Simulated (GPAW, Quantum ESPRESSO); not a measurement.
# TiS2 (P-3m1): the Ti L₃ absorption edge, part 2 of 2

Do two independent programs agree on the Ti L₃ edge of TiS2 (P-3m1)? The same cell and functional are run with XSpectra and with GPAW.

Quantum ESPRESSO 7.5 and GPAW 26.7.0; core-hole supercells, plane-wave PAW LDA.

So far. Step 8 (Spectrum with XCH, Ti atom 1 (Quantum ESPRESSO)): The total-energy difference is 456.11 eV. Two terms are added: -1.48 eV, since the hole is spin-paired here and a spin-polarised one costs that much less in the free atom (computed apart); −2.13 eV, a third of the tabulated L₂–L₃ splitting, since the scalar-relativistic hole is their mean. The photon energy is then 452.50 eV. The tabulated edge of the element is 453.8 eV. The functional leaves an error of a few eV in such absolute values.

The database entry behind the starting cell is an old determination (1949), so it need not match the best structure at ambient conditions.

## Step 11: Spectrum without a core hole, Ti atom 1 (GPAW)

Without a hole the spectrum is the empty density of states of the right symmetry on the absorber, weighted by matrix elements. It needs only the small cell and serves as the baseline. The data set with a hole of occupation 0 only carries the core orbital.

xas.py

```python
import numpy as np
from ase import Atoms
from ase.parallel import parprint, paropen
from gpaw import GPAW, PW, FermiDirac, Mixer, MixerDif, setup_paths
from gpaw.test import gen
setup_paths.insert(0, '.')
gen('Ti', name='nch2p', xcname='LDA', corehole=(2, 1, 0), write_xml=True)
from gpaw.mpi import world
world.barrier()

atoms = Atoms('TiS2',
    cell=[[3.412, 0, 0],
     [-1.706, 2.95487868, 0],
     [0, 0, 5.695]],
    scaled_positions=[[0, 0, 0],
     [0.66666667, 0.33333333, 0.75],
     [0.33333333, 0.66666667, 0.25]],
    pbc=True)
atoms.calc = calc = GPAW(legacy_gpaw=True, mode=PW(500, force_complex_dtype=True), xc='LDA', setups={0: 'nch2p'},
    kpts={'size': (11, 11, 6), 'gamma': True}, occupations=FermiDirac(0.1),
    charge=0, mixer=Mixer(0.1, 5, 50), maxiter=150,
    convergence={'density': 0.0001, 'eigenstates': 1e-6}, txt='scf.txt')
energy = atoms.get_potential_energy() + calc.get_reference_energy()
ef = calc.get_fermi_level()
out = dict(energy=energy, fermi=ef, forces=atoms.get_forces().tolist())
parprint(f'all-electron energy {energy:.4f} eV, Fermi level {ef:.4f} eV')
ev = np.array([[calc.get_eigenvalues(k, s) for k in range(len(calc.get_ibz_k_points()))] for s in range(calc.get_number_of_spins())])
out['homo'], out['lumo'], out['counts'] = ev[ev < ef].max(), ev[ev > ef].min(), sorted(set((ev < ef).sum((0, 2)).tolist()))
out['filled'] = (ev[:, 0] < ef).sum(1).tolist()

from ase.units import Ha
from gpaw.xas import dipole_matrix_elements
nb = int(calc.get_number_of_electrons() / 2) + 42
top = nb
nscf = calc.fixed_density(kpts={'size': (8, 8, 4), 'gamma': True},
    convergence={'eigenstates': 1.0}, txt='nscf.txt')
nscf.diagonalize_full_hamiltonian(nbands=nb)
cell = atoms.cell.array
ops = [cell.T @ U.T @ np.linalg.inv(cell.T) for U in nscf.wfs.kd.symmetry.op_scc]
E = np.arange(-25, 34, 0.1)
fwhm = np.interp(E, [4, 25], [0.9, 3.5])
Y, X, zero, highest = 0, 0, 1e9, 1e9
for spin in range(nscf.get_number_of_spins()):
    wfs = nscf.wfs
    mine = wfs.bd.get_slice()  # this rank's bands
    A = dipole_matrix_elements(wfs.setups[0])
    eps = np.zeros((wfs.kd.nibzkpts, nb))
    d = np.zeros((3, A.shape[1], wfs.kd.nibzkpts, nb), complex)
    for kpt in wfs.kpt_u:
        if kpt.s == spin and 0 in kpt.P_ani:
            eps[kpt.k, mine] = kpt.eps_n * Ha
            d[:, :, kpt.k, mine] = (kpt.weight * wfs.nspins / 2) ** 0.5 * np.inner(A, kpt.P_ani[0])
    world.sum(eps)
    world.sum(d)
    T = np.einsum('amkn,bmkn->abkn', d, d.conj()).real
    T = sum(np.einsum('ai,ijkn,bj->abkn', R, T, R) for R in ops) / len(ops)
    empty = eps > ef
    zero, highest = min(zero, eps[empty].min()), min(highest, eps[:, top - 1].min())
    lines = [(eps, T, empty)] if spin == 0 else lines + [(eps, T, empty)]
for eps, T, empty in lines:
    f = np.einsum('aakn->akn', T).reshape(3, -1)
    x = eps.ravel() - zero
    w = np.interp(x, E, fwhm) / 2.35482
    g = np.exp(-0.5 * ((E[:, None] - x) / w) ** 2) / (w * (2 * np.pi) ** 0.5)
    Y = Y + (f * empty.ravel()) @ g.T
    X = X + (f * ~empty.ravel()) @ g.T
out.update(E=E.round(2).tolist(), xas=Y.tolist(), xes=X.tolist(), zero=zero, valid=highest - zero, nk=len(eps), nb=nb)
for i in range(0, len(E), 10):
    parprint(f'{E[i]:7.2f}', *(f'{v:10.3e}' for v in Y[:, i]))
import json
with paropen('out.json', 'w') as f:
    json.dump(out, f)
```

The run is started by

```bash
OMP_NUM_THREADS=1 mpirun -n 4 gpaw python xas.py
```

Hardware: 4 MPI ranks of Arm Neoverse V1, shared host.

The Ti L₃ spectrum, Ti atom 1, no core hole (energy from the lowest empty level; intensity scaled to a mean of 1 over the first 20 eV; polarised curves are means over the symmetry-equivalent atoms):

| E (eV) | isotropic | ε ⊥ c | ε ∥ c |
| --- | --- | --- | --- |
| -2.0 | 0.00 | 0.00 | 0.00 |
| -1.4 | 0.00 | 0.00 | 0.00 |
| -0.8 | 0.01 | 0.01 | 0.02 |
| -0.2 | 0.38 | 0.34 | 0.47 |
| 0.4 | 2.01 | 1.82 | 2.39 |
| 1.0 | 3.70 | 3.78 | 3.55 |
| 1.6 | 5.93 | 6.53 | 4.71 |
| 2.2 | 3.04 | 2.98 | 3.15 |
| 2.8 | 2.29 | 2.09 | 2.68 |
| 3.4 | 4.15 | 3.94 | 4.57 |
| 4.0 | 2.68 | 2.60 | 2.85 |
| 4.6 | 0.51 | 0.50 | 0.54 |
| 5.2 | 0.02 | 0.02 | 0.03 |
| 5.8 | 0.04 | 0.04 | 0.03 |
| 6.4 | 0.11 | 0.13 | 0.09 |
| 7.0 | 0.23 | 0.26 | 0.18 |
| 7.6 | 0.36 | 0.39 | 0.30 |
| 8.2 | 0.48 | 0.51 | 0.43 |
| 8.8 | 0.60 | 0.64 | 0.52 |
| 9.4 | 0.68 | 0.71 | 0.62 |
| 10.0 | 0.67 | 0.66 | 0.67 |
| 10.6 | 0.60 | 0.57 | 0.65 |
| 11.2 | 0.56 | 0.54 | 0.62 |
| 11.8 | 0.54 | 0.53 | 0.56 |
| 12.4 | 0.47 | 0.48 | 0.47 |
| 13.0 | 0.39 | 0.40 | 0.38 |
| 13.6 | 0.33 | 0.34 | 0.31 |
| 14.2 | 0.29 | 0.30 | 0.27 |
| 14.8 | 0.27 | 0.28 | 0.26 |
| 15.4 | 0.27 | 0.27 | 0.27 |
| 16.0 | 0.27 | 0.27 | 0.28 |
| 16.6 | 0.27 | 0.27 | 0.28 |
| 17.2 | 0.27 | 0.27 | 0.27 |
| 17.8 | 0.27 | 0.27 | 0.27 |
| 18.4 | 0.27 | 0.27 | 0.26 |
| 19.0 | 0.28 | 0.28 | 0.27 |
| 19.6 | 0.29 | 0.29 | 0.29 |
| 20.2 | 0.31 | 0.30 | 0.32 |
| 20.8 | 0.33 | 0.32 | 0.35 |
| 21.4 | 0.34 | 0.33 | 0.36 |
| 22.0 | 0.35 | 0.34 | 0.36 |
| 22.6 | 0.35 | 0.35 | 0.35 |
| 23.2 | 0.34 | 0.34 | 0.34 |
| 23.8 | 0.33 | 0.33 | 0.32 |
| 24.4 | 0.32 | 0.32 | 0.31 |
| 25.0 | 0.31 | 0.32 | 0.30 |
| 25.6 | 0.32 | 0.33 | 0.31 |
| 26.2 | 0.34 | 0.34 | 0.32 |
| 26.8 | 0.35 | 0.36 | 0.34 |
| 27.4 | 0.36 | 0.37 | 0.35 |
| 28.0 | 0.36 | 0.37 | 0.35 |
| 28.6 | 0.35 | 0.36 | 0.35 |
| 29.2 | 0.34 | 0.34 | 0.34 |
| 29.8 | 0.33 | 0.32 | 0.34 |
| 30.4 | 0.31 | 0.31 | 0.33 |
| 31.0 | 0.31 | 0.30 | 0.33 |
| 31.6 | 0.31 | 0.30 | 0.33 |

Main maxima below 30 eV (height): 1.6 eV (5.93), 3.4 eV (4.15) and 9.6 eV (0.69). 

The same matrix elements for filled bands give the Ti L₃ emission of Ti atom 1 (ground-state approximation; energy from the lowest empty level, largest value 1):

| E (eV) | emission |
| --- | --- |
| -24.00 | 0.00 |
| -23.25 | 0.00 |
| -22.50 | 0.00 |
| -21.75 | 0.00 |
| -21.00 | 0.00 |
| -20.25 | 0.00 |
| -19.50 | 0.00 |
| -18.75 | 0.00 |
| -18.00 | 0.00 |
| -17.25 | 0.00 |
| -16.50 | 0.00 |
| -15.75 | 0.00 |
| -15.00 | 0.00 |
| -14.25 | 0.00 |
| -13.50 | 0.00 |
| -12.75 | 0.01 |
| -12.00 | 0.04 |
| -11.25 | 0.01 |
| -10.50 | 0.00 |
| -9.75 | 0.00 |
| -9.00 | 0.00 |
| -8.25 | 0.00 |
| -7.50 | 0.00 |
| -6.75 | 0.00 |
| -6.00 | 0.00 |
| -5.25 | 0.07 |
| -4.50 | 0.23 |
| -3.75 | 0.28 |
| -3.00 | 0.76 |
| -2.25 | 0.78 |
| -1.50 | 0.35 |
| -0.75 | 0.19 |
| 0.00 | 0.05 |
| 0.75 | 0.00 |
| 1.50 | 0.00 |
| 2.25 | 0.00 |
| 3.00 | 0.00 |

Emission maxima: -2.6 eV (1.00).

## Step 12: Supercell without a hole, the energy reference (GPAW)

Total energies of two programs can't be mixed, so the cell and mesh of GPAW's hole run get a reference energy of their own.

scf.py

```python
import numpy as np
from ase import Atoms
from ase.parallel import parprint, paropen
from gpaw import GPAW, PW, FermiDirac, Mixer, MixerDif, setup_paths
from gpaw.test import gen
setup_paths.insert(0, '.')
gen('Ti', name='nch2p', xcname='LDA', corehole=(2, 1, 0), write_xml=True)
from gpaw.mpi import world
world.barrier()

atoms = Atoms('Ti4S8',
    cell=[[-3.412, 0, -5.695],
     [3.412, 0, -5.695],
     [3.412, -5.90975736, 0]],
    scaled_positions=[[0, 0, 0],
     [0, 0, 0.5],
     [0.5, 0.5, 0],
     [0.5, 0.5, 0.5],
     [0.29166667, 0.95833333, 0.83333333],
     [0.29166667, 0.95833333, 0.33333333],
     [0.79166667, 0.45833333, 0.83333333],
     [0.79166667, 0.45833333, 0.33333333],
     [0.70833333, 0.04166667, 0.66666667],
     [0.70833333, 0.04166667, 0.16666667],
     [0.20833333, 0.54166667, 0.66666667],
     [0.20833333, 0.54166667, 0.16666667]],
    pbc=True)
atoms.calc = calc = GPAW(legacy_gpaw=True, mode=PW(500, force_complex_dtype=True), xc='LDA', setups={0: 'nch2p'},
    kpts={'size': (4, 4, 4), 'gamma': True}, occupations=FermiDirac(0.1),
    charge=0, mixer=Mixer(0.1, 5, 50), maxiter=150,
    convergence={'density': 0.0001, 'eigenstates': 1e-6}, txt='scf.txt')
energy = atoms.get_potential_energy() + calc.get_reference_energy()
ef = calc.get_fermi_level()
out = dict(energy=energy, fermi=ef, forces=atoms.get_forces().tolist())
parprint(f'all-electron energy {energy:.4f} eV, Fermi level {ef:.4f} eV')
ev = np.array([[calc.get_eigenvalues(k, s) for k in range(len(calc.get_ibz_k_points()))] for s in range(calc.get_number_of_spins())])
out['homo'], out['lumo'], out['counts'] = ev[ev < ef].max(), ev[ev > ef].min(), sorted(set((ev < ef).sum((0, 2)).tolist()))
out['filled'] = (ev[:, 0] < ef).sum(1).tolist()
import json
with paropen('out.json', 'w') as f:
    json.dump(out, f)
```

The run is started by

```bash
OMP_NUM_THREADS=1 mpirun -n 4 gpaw python scf.py
```

Reference energy: -179375.726 eV with the cores included.

## Step 13: Spectrum with XCH, Ti atom 1 (GPAW)

The holes are 6.6 Å apart. The excited electron is kept in the cell, where it fills the lowest empty states and screens the hole. After the field has converged, empty bands are computed with the density fixed and the dipole matrix elements are summed.

xas.py: that of step 11 with these lines changed.

```diff
@@ -6,3 +6,3 @@
 setup_paths.insert(0, '.')
-gen('Ti', name='nch2p', xcname='LDA', corehole=(2, 1, 0), write_xml=True)
+gen('Ti', name='fch2p', xcname='LDA', corehole=(2, 1, 1), write_xml=True)
 from gpaw.mpi import world
@@ -10,13 +10,22 @@
 
-atoms = Atoms('TiS2',
-    cell=[[3.412, 0, 0],
-     [-1.706, 2.95487868, 0],
-     [0, 0, 5.695]],
+atoms = Atoms('Ti4S8',
+    cell=[[-3.412, 0, -5.695],
+     [3.412, 0, -5.695],
+     [3.412, -5.90975736, 0]],
     scaled_positions=[[0, 0, 0],
-     [0.66666667, 0.33333333, 0.75],
-     [0.33333333, 0.66666667, 0.25]],
+     [0, 0, 0.5],
+     [0.5, 0.5, 0],
+     [0.5, 0.5, 0.5],
+     [0.29166667, 0.95833333, 0.83333333],
+     [0.29166667, 0.95833333, 0.33333333],
+     [0.79166667, 0.45833333, 0.83333333],
+     [0.79166667, 0.45833333, 0.33333333],
+     [0.70833333, 0.04166667, 0.66666667],
+     [0.70833333, 0.04166667, 0.16666667],
+     [0.20833333, 0.54166667, 0.66666667],
+     [0.20833333, 0.54166667, 0.16666667]],
     pbc=True)
-atoms.calc = calc = GPAW(legacy_gpaw=True, mode=PW(500, force_complex_dtype=True), xc='LDA', setups={0: 'nch2p'},
-    kpts={'size': (11, 11, 6), 'gamma': True}, occupations=FermiDirac(0.1),
-    charge=0, mixer=Mixer(0.1, 5, 50), maxiter=150,
+atoms.calc = calc = GPAW(legacy_gpaw=True, mode=PW(500, force_complex_dtype=True), xc='LDA', setups={0: 'fch2p'},
+    kpts={'size': (4, 4, 4), 'gamma': True}, occupations=FermiDirac(0.1),
+    charge=-1, mixer=Mixer(0.1, 5, 50), maxiter=150,
     convergence={'density': 0.0001, 'eigenstates': 1e-6}, txt='scf.txt')
@@ -32,10 +41,9 @@
 from gpaw.xas import dipole_matrix_elements
-nb = int(calc.get_number_of_electrons() / 2) + 42
-top = nb
-nscf = calc.fixed_density(kpts={'size': (8, 8, 4), 'gamma': True},
-    convergence={'eigenstates': 1.0}, txt='nscf.txt')
-nscf.diagonalize_full_hamiltonian(nbands=nb)
+nb = int(calc.get_number_of_electrons() / 2) + 159
+top, nb = nb, nb + 8 + nb // 12
+nscf = calc.fixed_density(kpts={'size': (4, 4, 4), 'gamma': True}, nbands=nb,
+    convergence={'bands': top, 'eigenstates': 5e-3}, maxiter=60, txt='nscf.txt')
 cell = atoms.cell.array
 ops = [cell.T @ U.T @ np.linalg.inv(cell.T) for U in nscf.wfs.kd.symmetry.op_scc]
-E = np.arange(-25, 34, 0.1)
+E = np.arange(-6, 34, 0.1)
 fwhm = np.interp(E, [4, 25], [0.9, 3.5])
```

The run is started by

```bash
OMP_NUM_THREADS=1 mpirun -n 4 gpaw python xas.py
```

The Ti L₃ spectrum, Ti atom 1, excited-electron core hole (neutral cell) (energy from the lowest empty level; intensity scaled to a mean of 1 over the first 20 eV; polarised curves are means over the symmetry-equivalent atoms):

| E (eV) | isotropic | ε ⊥ c | ε ∥ c |
| --- | --- | --- | --- |
| -2.0 | 0.00 | 0.00 | 0.00 |
| -1.5 | 0.00 | 0.00 | 0.00 |
| -1.0 | 0.03 | 0.03 | 0.04 |
| -0.5 | 0.83 | 0.78 | 0.92 |
| 0.0 | 4.67 | 4.52 | 4.97 |
| 0.5 | 6.95 | 7.15 | 6.55 |
| 1.0 | 4.86 | 5.53 | 3.52 |
| 1.5 | 3.25 | 3.44 | 2.85 |
| 2.0 | 3.27 | 2.99 | 3.85 |
| 2.5 | 4.89 | 4.47 | 5.74 |
| 3.0 | 3.00 | 2.80 | 3.40 |
| 3.5 | 0.87 | 0.86 | 0.89 |
| 4.0 | 0.31 | 0.31 | 0.30 |
| 4.5 | 0.07 | 0.07 | 0.07 |
| 5.0 | 0.01 | 0.01 | 0.01 |
| 5.5 | 0.01 | 0.02 | 0.01 |
| 6.0 | 0.05 | 0.06 | 0.04 |
| 6.5 | 0.13 | 0.15 | 0.10 |
| 7.0 | 0.24 | 0.27 | 0.18 |
| 7.5 | 0.35 | 0.39 | 0.29 |
| 8.0 | 0.46 | 0.49 | 0.40 |
| 8.5 | 0.55 | 0.59 | 0.49 |
| 9.0 | 0.63 | 0.67 | 0.57 |
| 9.5 | 0.66 | 0.67 | 0.63 |
| 10.0 | 0.61 | 0.60 | 0.63 |
| 10.5 | 0.54 | 0.51 | 0.60 |
| 11.0 | 0.51 | 0.48 | 0.56 |
| 11.5 | 0.49 | 0.47 | 0.52 |
| 12.0 | 0.45 | 0.45 | 0.46 |
| 12.5 | 0.40 | 0.41 | 0.39 |
| 13.0 | 0.35 | 0.36 | 0.33 |
| 13.5 | 0.30 | 0.31 | 0.28 |
| 14.0 | 0.27 | 0.28 | 0.26 |
| 14.5 | 0.26 | 0.27 | 0.25 |
| 15.0 | 0.26 | 0.26 | 0.25 |
| 15.5 | 0.26 | 0.26 | 0.26 |
| 16.0 | 0.26 | 0.25 | 0.27 |
| 16.5 | 0.26 | 0.25 | 0.27 |
| 17.0 | 0.26 | 0.26 | 0.26 |
| 17.5 | 0.26 | 0.26 | 0.26 |
| 18.0 | 0.26 | 0.27 | 0.26 |
| 18.5 | 0.27 | 0.27 | 0.27 |
| 19.0 | 0.28 | 0.28 | 0.28 |
| 19.5 | 0.29 | 0.29 | 0.30 |
| 20.0 | 0.31 | 0.30 | 0.32 |
| 20.5 | 0.33 | 0.32 | 0.35 |
| 21.0 | 0.34 | 0.33 | 0.36 |
| 21.5 | 0.35 | 0.34 | 0.37 |
| 22.0 | 0.35 | 0.35 | 0.36 |
| 22.5 | 0.35 | 0.35 | 0.36 |
| 23.0 | 0.35 | 0.35 | 0.34 |
| 23.5 | 0.34 | 0.35 | 0.33 |
| 24.0 | 0.33 | 0.34 | 0.32 |
| 24.5 | 0.33 | 0.34 | 0.31 |
| 25.0 | 0.33 | 0.34 | 0.31 |
| 25.5 | 0.33 | 0.34 | 0.32 |
| 26.0 | 0.35 | 0.35 | 0.33 |
| 26.5 | 0.36 | 0.36 | 0.35 |
| 27.0 | 0.37 | 0.37 | 0.36 |
| 27.5 | 0.37 | 0.38 | 0.36 |
| 28.0 | 0.37 | 0.37 | 0.36 |
| 28.5 | 0.36 | 0.36 | 0.36 |
| 29.0 | 0.35 | 0.35 | 0.35 |
| 29.5 | 0.33 | 0.33 | 0.34 |
| 30.0 | 0.32 | 0.32 | 0.34 |
| 30.5 | 0.32 | 0.31 | 0.34 |
| 31.0 | 0.32 | 0.31 | 0.34 |
| 31.5 | 0.33 | 0.32 | 0.35 |
| 32.0 | 0.34 | 0.33 | 0.36 |

Main maxima below 30 eV (height): 0.4 eV (7.03), 2.5 eV (4.89) and 9.4 eV (0.66). 

The total-energy difference is 456.16 eV. With the free-atom terms of -3.61 eV for this edge, the photon energy is 452.55 eV.

## Step 14: The two programs side by side

The line shapes differ (Lorentzian half width 0.4 eV up to 4 eV, rising linearly to 1.75 eV at 25 eV (not a setting of the program: the run's 0.4 eV curve was folded afterwards with a further Lorentzian above 4 eV), against Gaussian full width 0.9 eV up to 4 eV, rising linearly to 3.5 eV at 25 eV), so both get a further Gaussian of 1.5 eV full width before they are compared; the Lorentzian tails remain.

| E (eV) | XSpectra | GPAW |
| --- | --- | --- |
| -2.00 | 0.34 | 0.03 |
| -1.25 | 0.84 | 0.41 |
| -0.50 | 2.24 | 2.08 |
| 0.25 | 3.93 | 4.43 |
| 1.00 | 4.16 | 4.71 |
| 1.75 | 3.62 | 3.91 |
| 2.50 | 3.14 | 3.47 |
| 3.25 | 2.03 | 2.11 |
| 4.00 | 0.94 | 0.69 |
| 4.75 | 0.44 | 0.14 |
| 5.50 | 0.29 | 0.05 |
| 6.25 | 0.29 | 0.11 |
| 7.00 | 0.36 | 0.25 |
| 7.75 | 0.46 | 0.40 |
| 8.50 | 0.54 | 0.54 |
| 9.25 | 0.58 | 0.61 |
| 10.00 | 0.57 | 0.59 |
| 10.75 | 0.52 | 0.53 |
| 11.50 | 0.48 | 0.48 |
| 12.25 | 0.44 | 0.42 |
| 13.00 | 0.39 | 0.35 |
| 13.75 | 0.35 | 0.30 |
| 14.50 | 0.33 | 0.27 |
| 15.25 | 0.32 | 0.26 |
| 16.00 | 0.32 | 0.26 |
| 16.75 | 0.32 | 0.26 |
| 17.50 | 0.32 | 0.26 |
| 18.25 | 0.33 | 0.27 |
| 19.00 | 0.34 | 0.28 |
| 19.75 | 0.36 | 0.30 |
| 20.50 | 0.37 | 0.33 |
| 21.25 | 0.39 | 0.34 |
| 22.00 | 0.40 | 0.35 |
| 22.75 | 0.40 | 0.35 |
| 23.50 | 0.40 | 0.34 |
| 24.25 | 0.40 | 0.33 |
| 25.00 | 0.40 | 0.33 |
| 25.75 | 0.41 | 0.34 |
| 26.50 | 0.43 | 0.36 |
| 27.25 | 0.44 | 0.37 |
| 28.00 | 0.44 | 0.36 |
| 28.75 | 0.44 | 0.35 |
| 29.50 | 0.44 | 0.34 |
| 30.25 | 0.44 | 0.33 |
| 31.00 | 0.44 | 0.32 |
| 31.75 | 0.46 | 0.34 |

|  | XSpectra | GPAW |
| --- | --- | --- |
| k mesh of the spectrum | 6×6×6 | 4×4×4 |
| cutoff (eV) | 544 | 500 |
| highest intensity below 24 eV after the common broadening, eV (height) | 0.7 (4.26) | 0.7 (4.90) |
| zero, corrected photon energy (eV) | 452.5 | 452.5 |
| core time, hole field and spectrum | 2 h | – |

## Step 15: What the core hole does

XSpectra's curves. Both curves are counted from their own zero, so only the shift of weight within the empty states shows.

| E (eV) | no hole | XCH |
| --- | --- | --- |
| -2.0 | 0.15 | 0.26 |
| -1.0 | 0.32 | 0.69 |
| 0.0 | 1.41 | 4.15 |
| 1.0 | 3.46 | 4.31 |
| 2.0 | 3.58 | 3.25 |
| 3.0 | 3.30 | 2.49 |
| 4.0 | 2.27 | 0.68 |
| 5.0 | 0.48 | 0.26 |
| 6.0 | 0.28 | 0.21 |
| 7.0 | 0.36 | 0.33 |
| 8.0 | 0.53 | 0.50 |
| 9.0 | 0.64 | 0.63 |
| 10.0 | 0.65 | 0.58 |
| 11.0 | 0.55 | 0.51 |
| 12.0 | 0.57 | 0.53 |
| 13.0 | 0.40 | 0.38 |
| 14.0 | 0.30 | 0.31 |
| 15.0 | 0.27 | 0.29 |
| 16.0 | 0.29 | 0.31 |
| 17.0 | 0.26 | 0.31 |
| 18.0 | 0.26 | 0.31 |
| 19.0 | 0.25 | 0.32 |
| 20.0 | 0.26 | 0.36 |
| 21.0 | 0.32 | 0.44 |
| 22.0 | 0.29 | 0.42 |
| 23.0 | 0.33 | 0.47 |
| 24.0 | 0.24 | 0.40 |
| 25.0 | 0.25 | 0.42 |
| 26.0 | 0.24 | 0.43 |
| 27.0 | 0.26 | 0.52 |
| 28.0 | 0.27 | 0.52 |
| 29.0 | 0.24 | 0.45 |
| 30.0 | 0.21 | 0.46 |
| 31.0 | 0.18 | 0.40 |
| 32.0 | 0.17 | 0.43 |

With each curve scaled to its own mean, the area from −2 to 6 eV with the hole is 16.4 against 15.2, and the centre of weight from −1 to 20 eV moves by -0.5 eV (first and strongest maxima below 20 eV: 1.6 eV (5.14), 3.3 eV (3.64) and 9.5 eV (0.78) without the hole, 0.4 eV (5.81), 2.4 eV (4.18) and 9.5 eV (0.74) with it); the shape changes all the same, by 59 % r.m.s.

## Step 16: What came out

```
absorber and edge                                     : Ti L₃, atom 1 of the ground-state input (counted from 1)
surroundings                                          : 6 S at 2.43 Å (octahedral, site symmetry -3m)
highest intensity below 24 eV (XSpectra, narrow line) : 0.4 eV above the zero, height 5.81
photon energy of the zero, with the added terms       : 452.5 eV (raw 456.1 eV; uncertain by a few eV)
```

**Reading.** The two programs agree on the overall shape: 14 % r.m.s. remains over the first 14 eV after a relative shift of 0.0 eV, and their photon-energy zeros differ by 0.0 eV. What differs may come from the PAW partial waves, meshes, cutoffs and line shapes. In XSpectra the Ti L₃ edge of atom 1, with 6 S at 2.43 Å (octahedral, site symmetry -3m), has its highest intensity of the first 24 eV at 0.4 eV above the zero, near 453 eV in photon energy (uncertain by a few eV), 5.8 times the mean level of the first 20 eV (Lorentzian half width 0.4 eV). In XSpectra: With each curve scaled to its own mean, the area from −2 to 6 eV with the hole is 16.4 against 15.2, and the centre of weight from −1 to 20 eV moves by -0.5 eV (first and strongest maxima below 20 eV: 1.6 eV (5.14), 3.3 eV (3.64) and 9.5 eV (0.78) without the hole, 0.4 eV (5.81), 2.4 eV (4.18) and 9.5 eV (0.74) with it); the shape changes all the same, by 59 % r.m.s. In GPAW: With each curve scaled to its own mean, the area from −2 to 6 eV with the hole is 16.5 against 14.9, and the centre of weight from −1 to 20 eV moves by -0.9 eV; the shape changes all the same, by 79 % r.m.s. In XSpectra, at the Ti L₃ edge of atom 1 polarisation matters most near 0.9 eV, where the curves differ by 1.4 on this scale. 3 further runs of this session are left out of this account as redundant. One-electron theory leaves out the 2p–3d multiplets that shape measured L edges of 3d elements, and the L₂ edge isn't added. The unit cell's mesh shows no gap over 0.35 eV. That is right for a metallic compound; for a small-gap or correlated insulator it would be the fault of the functional or of the assumed magnetic order, and the hole would be screened too well. The structure is a published determination, not relaxed.

[Logs are printed without paths, hosts, clocks, repeated set-up lines and the standing remarks that a program may print on its own settings, such as how far it seeks lower states.]

[Hosts, paths, dates, database ids (printed as entryN), source tags and the programs' standing remarks are cut or masked in the printed files.]

[Lists of maxima count a maximum above −3 eV only where it reaches 4 % of the highest in the window and stands out from its surroundings by 2 % of it (1.5 % where it reaches 55 %); shoulders and weaker maxima are passed over, and of the rest the first, up to two pre-edge ones and the few strongest are named.]
